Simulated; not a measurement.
Rows from a G0W0 calculation on GaS (layers cut from the bulk crystal) (G0W0 on PBE, plane waves, PAW; PAW set soft_1; 6×6×1 mesh, 429 empty bands, screening to 50 eV, PAW set soft_1 files), in eV. Spin-orbit coupling is left out.

```
row                       k  band   start       Σx  Σc at the solution      Vxc
  A                       Γ    c2  -3.410  -10.451              -3.410  -14.832
  B                       Γ    v1  -5.976  -16.826               1.646  -14.757
  C  (0.000, -0.500, 0.000)    c2  -3.710   -8.928              -3.312  -13.012
  D  (0.000, -0.500, 0.000)    c1  -3.868   -8.206              -3.219  -11.920
  E  (0.000, -0.500, 0.000)    v1  -7.346  -16.112               1.877  -13.662
  F                       Γ    c1  -3.780  -10.273              -3.341  -14.512
```

Question: Work out each quasiparticle level and how far it moved.

The quasiparticle equation reads E = start + Σx + Σc(E) − Vxc.

```
row  E (eV)  shift (eV)
  A  -2.440      +0.970
  B  -6.398      −0.422
  C  -2.939      +0.771
  D  -3.373      +0.495
  E  -7.919      −0.573
  F  -2.881      +0.899
```

The gap over the computed points goes from 2.11 eV to 3.03 eV.

Limits: not at the basis limit; coarse mesh for a sheet; no spin-orbit coupling.

Measured cost: 4.3 min on 4 threads of Arm Neoverse V2, shared host (G0W0, PBE, GaS, 8 atoms, k-mesh 6×6×1, cutoff 420 eV, 429 empty bands, screening cutoff 50 eV, contour deformation).

[Paths, hosts, dates, memory and timing lines, banners, echoed tables and standing remarks are left out of the program output.]

[Logs are printed without paths, hosts, clocks, repeated set-up lines and the standing remarks that a program may print on its own settings, such as how far it seeks lower states.]

[Runs of the session that timed out or met a known fault of the program may be left out.]

[Cells called generated may have been cut or substituted from an entry of the Crystallography Open Database or the Materials Project.]

[Hosts, paths, dates, database ids (printed as entryN), source tags and the programs' standing remarks are cut or masked in the printed files.]
